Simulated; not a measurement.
## GaIr (Pm-3m): phonon inputs changed

Which inputs matter for the phonons of GaIr (Pm-3m), and which break the run?

Method: DFT PBEsol, scalar-relativistic, plane waves, norm-conserving pseudopotentials.

### 1. The structure

The structure is cubic, space group Pm-3m (No. 221). Conventional cell: a = 3.020 Å, b = 3.020 Å, c = 3.020 Å, α = 90.00°, β = 90.00°, γ = 90.00°. Nearest to Ga lie 8 Ir at 2.62 Å. Ir has 8 Ga at 2.62 Å nearest. Farther neighbours are not listed.

### 2. Modes at Γ

The cell comes from relaxations at this level that are not shown. The zone centre comes first: it holds the modes that light can see, as far as symmetry allows. No field response is asked, since the mesh shows no gap.

Contents of input.yaml:

```yaml
crystal:
  lattice:
    - [3.0204357621, 0.0, 0.0]
    - [0.0, 3.0204357621, 0.0]
    - [0.0, 0.0, 3.0204357621]
  atoms:
    - { symbol: Ga, position: [0.0, 0.0, 0.0] }
    - { symbol: Ir, position: [0.5, 0.5, 0.5] }
kpoints:
  mp_grid: { grid: [12, 12, 12] }
hamiltonian:
  xc: pbesol
  pseudopotentials: { kind: nc }
scf:
  occupations: { method: methfessel_paxton, width: 0.15 }
output:
  eigenvalues: true
phonons:
  method: dfpt
```

On the command line:

```sh
$ dft run input.yaml --threads 4 --pin off --max-ram 7168MiB --backend cpu --events-out ev --progress --plain --runs-dir out
```

Numbers of over 12 decimals in the logs are rounded to 6 here.

The log of the run:

```text
Engine: dft, x86_64-unknown-linux-gnu
Pseudopotentials: kind: nc
Pseudopotential: Ga, nc, valence charge 13, recommended cutoff 1088.45545 eV (normal), Ga.nc.paw (PseudoDojo's, or run here from an input of PseudoDojo's: the run reads no file of this project's for it)
Pseudopotential: Ir, nc, valence charge 17, recommended cutoff 925.187132 eV (normal), Ir.nc.paw (PseudoDojo's, or run here from an input of PseudoDojo's: the run reads no file of this project's for it)
Functional definition: PBEsol
  exchange = pbesol_x
  correlation = pbesol_c
Crystal: 2 atoms, lattice volume = 27.556 Å³
Basis set: ecut = 1088.45545 eV, 2301 PW (Γ), exchange–correlation on 72×72×72 points (8 copies of the dense FFT grid, shifted against one another)
Bands: 19, of which v1, the nominal top of the filled ones, is band 15 counted from 1 (14 counted from 0)
Symmetry: 48 space group operations
k-points: 196 of 1728 (irreducible under 8 space group operations, time reversal used)
Non-local potential: Ga, projectors of the file, l = 0: 2, l = 1: 2, l = 2: 2
Non-local potential: Ir, projectors of the file, l = 0: 2, l = 1: 2, l = 2: 2, l = 3: 2
Initial density: superposition of atomic densities (chi_scale 0.1, normalization cell, long waves kept (reshape's long-wave potential 0.00 eV rms))
Initial wavefunctions: pseudopotential atomic-orbital guess
Functional: x = pbesol(κ = 0.804, μ = 0.123457), c = pbesol(β = 0.046)
SCF iter   1: F=—  HF=-5204.184175 eV  |F-HF|=—  |Δ(HF+E_count)|=         —  Δρ=4.71e-2  dr2=3.99e-1  ethr=3.10e-3  ⟨swp⟩=4.9  Hψ=15880  notcnv=0
preconditioner: auto → none  [metal: Δε(μ)=0.025 eV  Ē_g=14.376 eV  σ=0.150 eV  W_gap=0.14  n_scr=6 (ndim 8)  ℏωp=33.2 eV  f_vac=0.000  D(μ)=0.63/eV (n_scr^D=0)  sad-step TF]
SCF iter   2: F=—  HF=-5204.096741 eV  |F-HF|=—  |Δ(HF+E_count)|=   8.74e-2  S|Δr|=    0.00e0  Δρ=2.11e-2  dr2=5.86e-2  ethr=1.33e-3  ⟨swp⟩=1.9  Hψ=5836  notcnv=0
SCF iter   3: F=—  HF=-5204.089089 eV  |F-HF|=—  |Δ(HF+E_count)|=   7.65e-3  S|Δr|=    0.00e0  Δρ=1.05e-2  dr2=3.43e-2  ethr=1.95e-4  ⟨swp⟩=2.6  Hψ=6192  notcnv=0
SCF iter   4: F=—  HF=-5204.081419 eV  |F-HF|=—  |Δ(HF+E_count)|=   7.67e-3  S|Δr|=    0.00e0  Δρ=1.68e-3  dr2=1.98e-4  ethr=1.14e-4  ⟨swp⟩=2.0  Hψ=5208  notcnv=0
SCF iter   5: F=—  HF=-5204.081395 eV  |F-HF|=—  |Δ(HF+E_count)|=   2.48e-5  S|Δr|=    0.00e0  Δρ=3.65e-4  dr2=6.99e-6  ethr=6.59e-7  ⟨swp⟩=2.0  Hψ=5754  notcnv=0
SCF iter   6: F=—  HF=-5204.081403 eV  |F-HF|=—  |Δ(HF+E_count)|=   8.32e-6  S|Δr|=    0.00e0  Δρ=1.04e-4  dr2=5.67e-7  ethr=2.33e-8  ⟨swp⟩=2.0  Hψ=6658  notcnv=0
SCF iter   7: F=—  HF=-5204.081402 eV  |F-HF|=—  |Δ(HF+E_count)|=   8.57e-7  S|Δr|=    0.00e0  Δρ=9.03e-6  dr2=5.91e-9  ethr=1.89e-9  ⟨swp⟩=1.8  Hψ=4103  notcnv=0
SCF iter   8: F=—  HF=-5204.081402 eV  |F-HF|=—  |Δ(HF+E_count)|=  5.42e-10  S|Δr|=    0.00e0  Δρ=6.52e-7  dr2=6.58e-11  ethr=1.97e-11  ⟨swp⟩=2.0  Hψ=6584  notcnv=0
SCF iter   9: F=-5204.081402 eV  HF=-5204.081402 eV  |F-HF|=1.82e-12  |Δ(HF+E_count)|=  5.46e-12  S|Δr|=    0.00e0  Δρ=7.98e-8  dr2=4.19e-13  ethr=1.00e-12  ⟨swp⟩=6.0  Hψ=18608  notcnv=0
SCF 1 converged in 9 iterations: F = -5204.081402 eV  dr2 = 4.19e-13
DFPT response loops at Γ: preconditioner auto → Kerker (q_TF=auto, 2.767 Å⁻¹) (partly filled bands, converged f_vac=0.000); β = 1.00, the filter's whole step (`scf.mixing.beta` (0.50) is not read by the response loops under this deck's `scf.mixing.preconditioner`; to damp them name `kerker` or `kerker_dos`, under which they read `scf.mixing.beta`, and type it under 1.00, their step now; both keys bind the ground state too); Broyden in place of MSR1
SCF converged after 9 iterations
Stability not checked: this state was not tested for a lower state beside it, because cold or Methfessel-Paxton smearing, or corrected tetrahedra, fill the levels in a way that the test cannot read (fill_not_monotonic; see scf.lower_state_search)
Free energy (F): -5204.081402 eV
Harris-Foulkes:  -5204.081402 eV  (|F-HF|=1.82e-12)
Internal energy: -5204.084634 eV  (E = F + TS)
E sigma→0 (E₀):  -5204.082210 eV
Entropy (-TS):   0.003232 eV (1.616 meV/atom)
Fermi energy:    21.407474 eV
--- Per-component energies (eV) ---
  E_band       = -50.617763
  E_kinetic    = 2590.046084
  E_local      = -2679.620349  (includes V_loc(G=0)·N_el)
  E_nonlocal   = -874.926209
  E_hartree    = 853.241389
  E_xc         = -1150.328189
  E_vxc        = -792.600093  (∫ρ·V_xc dr)
  E_ewald      = -3942.497361
  E_smearing   = 0.003232  (= −TS)
  E_closure    = -0.000000  (closes the sum)
  Σ components = -5204.081402   (vs F -5204.081402, Δ=0.00e0)
--- Band table (eV; the first three rows and the last of 196) ---
  k-point 0: bands = [... 11 lower, 16.2081, 19.9227, 19.9227, 19.9227, 25.1419, 25.1419, 25.1419, 30.5750]
  k-point 1: bands = [... 11 lower, 16.2439, 19.6996, 19.6996, 19.9260, 24.3888, 25.5015, 25.5015, 31.1366]
  k-point 2: bands = [... 11 lower, 16.2871, 19.1872, 19.1872, 19.9354, 22.9915, 26.4258, 26.4258, 31.7960]
  k-point 195: bands = [... 11 lower, 14.7060, 19.6443, 21.2828, 21.2828, 24.8077, 24.8077, 24.8077, 27.6185]
--- Phonons (Γ-DFPT): 2 representative perturbations + reference, on 196 of 1728 k-points (Σ response iterations 6) ---
  k mesh reduced under 8 symmetry operations, with k and −k counted as one. Each operation leaves every solved perturbation unchanged. A smaller set is not used because it would not reduce the number of displacements times k-points to solve
  ASR residual: 2.115e-4 → 0.000e0 eV/Å²; symmetrization residual: 1.816e-5 eV/Å²
  ASR residual per site (eV/Å²): 4.57e-5 2.12e-4
  Γ frequencies (cm⁻¹): 0.00 0.00 0.00 177.34 177.34 177.34
  non-analytic LO–TO correction: not included (Born effective charges unavailable; polar crystals: no LO–TO splitting at Γ)
```

Run time: 31 s. Hardware: 4 threads of AMD EPYC 7R43, shared host; peak memory 1.3 GiB.

This step gave:

```
volume per atom                                         : 13.78 Å³
gap on the k-mesh                                       : 0 eV
sum-rule residual before enforcement                    : 2.12e-4 eV/Å²
point group                                             : m-3m
highest optical mode at the zone centre (no LO-TO term) : 177.3 cm⁻¹
lowest optical zone-centre mode                         : 177.3 cm⁻¹
```

Patterns of degenerate modes are one choice out of their space. The modes at Γ (shares of kinetic energy by element, %):

```tsv
mode	frequency (cm⁻¹)	symmetry	Ga %	Ir %
1	0.0	acoustic	27	73
2	0.0	acoustic	27	73
3	0.0	acoustic	27	73
4	177.3	T1u	73	27
5	177.3	T1u	73	27
6	177.3	T1u	73	27
```

Displacements in mode 5 (177.3 cm⁻¹), the largest set to 1:
```
Ga1  1.00  0.00  0.00
Ir2 -0.36  0.00  0.00
```

Before it was imposed, the acoustic sum rule was missed by 2.1e-4 eV/Å². Small misses are needed for a sound result but don't prove that mesh and cutoff are converged. The lowest optical mode is real, 177 cm⁻¹.

### 3. Phonons on a q mesh

Stability and thermal properties need the whole zone. Linear response on a 4×4×4 q mesh gives force constants as far as a supercell of that size would.

input.yaml: that of step 2 with these lines changed.

```diff
@@ -19 +19,8 @@
   method: dfpt
+  qmesh: [4, 4, 4]
+  temperatures: { t_max: 1000, t_step: 50 }
+  qpath:
+    path:
+      - [[0.0, 0.0, 0.0], [0.0, 0.5, 0.0], [0.5, 0.5, 0.0], [0.0, 0.0, 0.0], [0.5, 0.5, 0.5], [0.0, 0.5, 0.0]]
+      - [[0.5, 0.5, 0.5], [0.5, 0.5, 0.0]]
+    npoints: 10
```

The log of the run:

```text
[...]
Crystal: 2 atoms, lattice volume = 27.556 Å³
Basis set: ecut = 1088.45545 eV, 2301 PW (Γ), exchange–correlation on 72×72×72 points (8 copies of the dense FFT grid, shifted against one another)
Bands: 19, of which v1, the nominal top of the filled ones, is band 15 counted from 1 (14 counted from 0)
Symmetry: 48 space group operations
k-points: 84 of 1728
[...]
SCF iter   1: F=—  HF=-5204.184186 eV  |F-HF|=—  |Δ(HF+E_count)|=         —  Δρ=4.71e-2  dr2=3.99e-1  ethr=3.10e-3  ⟨swp⟩=4.9  Hψ=6838  notcnv=0
[...]
SCF iter   9: F=-5204.081402 eV  HF=-5204.081402 eV  |F-HF|=1.82e-12  |Δ(HF+E_count)|=  1.18e-11  S|Δr|=    0.00e0  Δρ=7.53e-8  dr2=3.30e-13  ethr=1.00e-12  ⟨swp⟩=6.0  Hψ=7795  notcnv=0
SCF 1 converged in 9 iterations: F = -5204.081402 eV  dr2 = 3.30e-13
[...]
iter 1 solved again at ethr=5.69e-8 eV; its pass at ethr=3.10e-3 eV (dr2=1.71e-5 eV) is discarded
SCF iter   1: F=—  HF=-5204.081407 eV  |F-HF|=—  |Δ(HF+E_count)|=         —  Δρ=1.21e-6  dr2=1.41e-10  ethr=5.69e-8  ⟨swp⟩=3.5  Hψ=11932  notcnv=0
eigensolver tolerance schedule: the retry pair's looser diagonalisation over-reported the residual by 121027.36 of it (diagonalisation noise at an unbounded share of the residual, at the tolerance the schedule requests for it); recorded, not acted on — ethr = c·dr2/N_el stays at c = 1.0e-1
[...]
SCF iter   2: F=—  HF=-5204.081402 eV  |F-HF|=—  |Δ(HF+E_count)|=   4.98e-6  S|Δr|=    0.00e0  Δρ=9.08e-7  dr2=8.93e-11  ethr=1.00e-12  ⟨swp⟩=4.0  Hψ=4445  notcnv=0
[...]
SCF iter   5: F=-5204.081402 eV  HF=-5204.081402 eV  |F-HF|=4.55e-12  |Δ(HF+E_count)|=  1.82e-12  S|Δr|=    0.00e0  Δρ=3.00e-7  dr2=8.36e-12  ethr=1.00e-12  ⟨swp⟩=2.0  Hψ=2657  notcnv=0
SCF 2 converged in 5 iterations: F = -5204.081402 eV  dr2 = 8.36e-12
phonons: the bands overlap, so this run is a metal and interpolates without the dipole-dipole term. If the crystal is really an insulator or semiconductor, its LO-TO splitting is missing
NSCF: frozen V_eff on 84 k-points
[...]
DFPT response loops at q = (0, 0, 0) (fractional): preconditioner auto → Kerker (q_TF=auto, 2.767 Å⁻¹) (partly filled bands, converged f_vac=0.000); β = 1.00, the filter's whole step (`scf.mixing.beta` (0.50) is not read by the response loops under this deck's `scf.mixing.preconditioner`; to damp them name `kerker` or `kerker_dos`, under which they read `scf.mixing.beta`, and type it under 1.00, their step now; both keys bind the ground state too); Broyden in place of MSR1
[...]
SCF converged after 9 iterations
[...]
Free energy (F): -5204.081402 eV
[...]
Internal energy: -5204.084634 eV  (E = F + TS)
E sigma→0 (E₀):  -5204.082210 eV
Entropy (-TS):   0.003232 eV (1.616 meV/atom)
Fermi energy:    21.407474 eV
[...]
--- Band table (eV; the first three rows and the last of 84) ---
  k-point 0: bands = [... 11 lower, 16.2081, 19.9227, 19.9227, 19.9227, 25.1419, 25.1419, 25.1419, 30.5750]
  k-point 1: bands = [... 11 lower, 16.2439, 19.6996, 19.6996, 19.9260, 24.3888, 25.5015, 25.5015, 31.1366]
  k-point 2: bands = [... 11 lower, 16.2871, 19.1872, 19.1872, 19.9354, 22.9915, 26.4258, 26.4258, 31.7960]
  k-point 83: bands = [... 11 lower, 14.7060, 19.6443, 21.2828, 21.2828, 24.8077, 24.8077, 24.8077, 27.6185]
--- Phonons (Γ-DFPT): 2 representative perturbations + reference (Σ response iterations 5) ---
  ASR residual: 1.754e-4 → 0.000e0 eV/Å²; symmetrization residual: 1.388e-5 eV/Å²
  ASR residual per site (eV/Å²): 5.91e-5 1.75e-4
  Γ frequencies (cm⁻¹): 0.00 0.00 0.00 177.34 177.34 177.34
--- Phonons (arbitrary-q DFPT): 10 irreducible q on the 4×4×4 mesh ---
  q = [0.0000, 0.0000, 0.0000] (star 1, of the zone-centre solve; hermiticity 4.69e-6, symmetrization 1.25e-14): 0.00 0.00 0.00 177.34 177.34 177.34
  q = [0.0000, 0.0000, 0.2500] (star 6, 4 solved perturbations in 1848 linear systems a pass and spin channel, the states on 588 of 1728 k-point pairs; hermiticity 5.97e-7, symmetrization 8.56e-13, the responses' own estimated error 1.7e-4 eV/Å²): 58.28 58.28 112.89 174.26 174.26 231.27
[...]
q = [0.0000, 0.2500, -0.5000] (star 12, 6 solved perturbations on 588 of 1728 k-point pairs; hermiticity 2.55e-7, symmetrization 3.40e-14, the responses' own estimated error 1.6e-4 eV/Å²): 92.63 96.38 123.67 159.60 209.17 232.64
[...]
sum rule: each row above includes the acoustic sum rule's correction from the zone centre's row sums; it moved no ω² by more than (0.50 cm⁻¹)²
  mesh force constants: q→R imaginary residual 2.93e-18; ASR residual 1.754e-4 → 0.000e0 eV/Å²; symmetrization residual 1.066e-14 eV/Å²
  interpolated dispersion: 62 rows × 6 modes
  density of states and harmonic sums: on the 20×20×20 q-mesh, interpolated from the force constants of a 4×4×4 supercell (no non-analytic term)
  largest difference from the sums on the solved wave vectors: F 1.23e-2 eV, S 1.63e-5 and C_V 4.01e-6 eV/K
  zero-point energy: 0.056324 eV/cell   skipped modes (ω ≤ 0): 3   left out of the sums: 6.25e-5 of the cell's modes: C_V's classical limit lies that fraction below 3 k_B per atom; for a crystal, a wire or a layer, F and S can be off by more, and a phonons.interpolated_qmesh denser along its periods is the remedy for the sampling
```

Wall time 14 min (4 threads); peak memory 4.1 GiB; 50 min of CPU time.

This step gave:

```
sum-rule residual before enforcement                    : 1.75e-4 eV/Å²
lowest frequency on the path                            : 0 cm⁻¹
highest frequency on the path or at a solved wavevector : 261.7 cm⁻¹
mean frequency                                          : 151.4 cm⁻¹
Debye temperature (second moment)                       : 299 K
logarithmic mean frequency                              : 140.7 cm⁻¹
lowest mode on the q mesh (acoustic modes at Γ apart)   : 58.28 cm⁻¹
zero-point energy per atom                              : 28.16 meV
heat capacity at 300 K                                  : 23.75 J/(mol atoms K)
vibrational entropy at 300 K                            : 35.36 J/(mol atoms K)
```

Frequencies (cm⁻¹) solved at each irreducible wavevector; negative means imaginary. Frequencies by wavevector, by row:

```tsv
q in reciprocal lattice units	star	mode 1	mode 2	mode 3	mode 4	mode 5	mode 6
0 0 0	1	0	0	0	177.3	177.3	177.3
0 0 0.25	6	58.3	58.3	112.9	174.3	174.3	231.3
0 0 -0.5	3	87	87	160.5	169.9	169.9	261.7
0 0.25 0.25	12	73.3	83	125.9	166.8	205.5	218.3
0 0.25 -0.5	12	92.6	96.4	123.7	159.6	209.2	232.6
0 -0.5 -0.5	3	103.5	107.7	107.7	149.5	229.4	229.4
0.25 0.25 0.25	8	98.6	98.6	121.5	197.4	197.4	204.5
0.25 0.25 -0.5	12	106.3	110.8	113.8	190.9	202.1	222.6
0.25 -0.5 -0.5	6	107.5	124.2	124.2	183	220.1	220.1
-0.5 -0.5 -0.5	1	144.1	144.1	144.1	210.7	210.7	210.7
```

Symmetry leaves 10 wavevectors to solve. The lowest mode among them, the acoustic zeros apart, lies at q = (0, 0, 0.25) and is real, 58.3 cm⁻¹.

(Continued in part 2 of 2.)

[Logs are printed without paths, hosts, clocks, repeated set-up lines and the standing remarks that a program may print on its own settings, such as how far it seeks lower states.]

[Hosts, paths, dates, database ids (printed as entryN), source tags and the programs' standing remarks are cut or masked in the printed files.]
